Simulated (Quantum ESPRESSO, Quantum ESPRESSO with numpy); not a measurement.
## CaO (Lime): |S| of electrons against n = N_ionised, fitted and tested on a withheld row

System: CaO (Lime), 1 Ca and 1 O in the cell, space group Fm-3m. Cell as run: a = 3.403, b = 3.403, c = 3.403 Å, angles 60.0, 60.0, 60.0°, 2 atoms. From the study “CaO (Lime): polar coupling, polarons and model mobilities”.

Method: DFT PBE, scalar-relativistic, plane waves, PseudoDojo norm-conserving pseudopotentials, table sr-pbe-0.4.1-standard (Quantum ESPRESSO 7.5). Settings shared by all rows: cutoff 84 Ry, fixed occupations. The continuum model cannot tell whether a carrier traps itself on a few atoms, as holes do in many halides and oxides. Two models stand side by side: the polaron model dresses the carrier and counts polar modes alone, while the relaxation-time model keeps the bare mass and adds acoustic and impurity scattering, so their mobilities need not agree. Hellwarth's formula also reads low where kT is well under the phonon energy, by about 3kT/2ħω. These are closed-form models on parabolic, isotropic bands, good for trends.

Parabolic valleys; elastic rates added, polar scattering with in-scattering (Rode's ladder).

Computed values, one withheld:

| n = N_ionised (cm⁻³) | \|S\| of electrons (μV/K) |
| --- | --- |
| 1.000e15 | 1077 |
| 1.000e16 | ? |
| 1.000e17 | 681 |
| 1.000e18 | 487 |
| 1.000e19 | 294 |
| 1.000e20 | 118 |

Q: Choose a law, fit it, and give the withheld |S| of electrons (n = N_ionised = 1.000e16 cm⁻³).

**Law.** For a non-degenerate semiconductor the Seebeck coefficient moves by (k/e) ln 10 = 198 μV/K for each decade of carriers, a straight line in log10 n. Only rows with |S| over 200 μV/K (a picked bound, near the onset of degeneracy) and past any maximum of |S| are used. In symbols, S = c0 + c1 log10 n, with |S| of electrons in μV/K.

**Fit.** Least squares on 4 rows: the means are 17.25 for log10 n and 634.75 for the value; the sums about the means are Sxx = 8.75 and Sxy = -1713.75. So c1 = Sxy/Sxx = -195.86 and c0 = 634.75 − c1 × 17.25 = 4013.29.

| n = N_ionised (cm⁻³) | log10 n | computed | fit | computed − fit |
| --- | --- | --- | --- | --- |
| 1.000e15 | 15 | 1077 | 1075.4 | 1.6 |
| 1.000e17 | 17 | 681 | 683.7 | -2.7 |
| 1.000e18 | 18 | 487 | 487.8 | -0.8 |
| 1.000e19 | 19 | 294 | 291.9 | 2.1 |

The slope is -196 μV/K a decade, 99 % of the non-degenerate 198.

**Prediction.** At n = N_ionised = 1.000e16 cm⁻³, log10 n = 16, so the law predicts 879.5 μV/K. The computed value is 878 μV/K, 1.5 below the prediction (0.2 % of it). The row lies between fitted rows, so this is an interpolation. The miss is about equal to the rms residual of the fit, 1.9.

Wall times in the study that this comes from, which may hold more runs than are used here (PBE, CaO, 2 atoms, cutoff 84 Ry), on shared hosts:

| program | run | k-mesh | dense mesh | hardware | runs | wall time |
| --- | --- | --- | --- | --- | --- | --- |
| Quantum ESPRESSO's pw.x | SCF | 6×6×6 | – | 4 MPI ranks of Arm Neoverse V1 | 7 | 3.1 to 5.9 s each |
| Quantum ESPRESSO's pw.x | SCF | 8×8×8 | – | 4 MPI ranks of Arm Neoverse V1 | 1 | 6.5 s |
| Quantum ESPRESSO's pw.x | states at fixed density | 24×24×24 | 24×24×24 | 4 MPI ranks of Arm Neoverse V1 | 1 | 45 s |
| Quantum ESPRESSO's pw.x | bands at fixed density | – | – | 4 MPI ranks of Arm Neoverse V1 | 7 | 1.2 to 19 s each |
| Quantum ESPRESSO's ph.x | phonons by linear response | 8×8×8 | – | 4 MPI ranks of Arm Neoverse V1 | 1 | 82 s |
| Quantum ESPRESSO's dynmat.x | zone-centre modes, IR and Raman | 8×8×8 | – | 1 thread of Arm Neoverse V1 | 2 | 0.46 s each |

Each time is that of one step. Some steps read the files of earlier runs, which need not all be listed here.

[Hosts, paths, dates, database ids (printed as entryN), source tags and the programs' standing remarks are cut or masked in the printed files.]
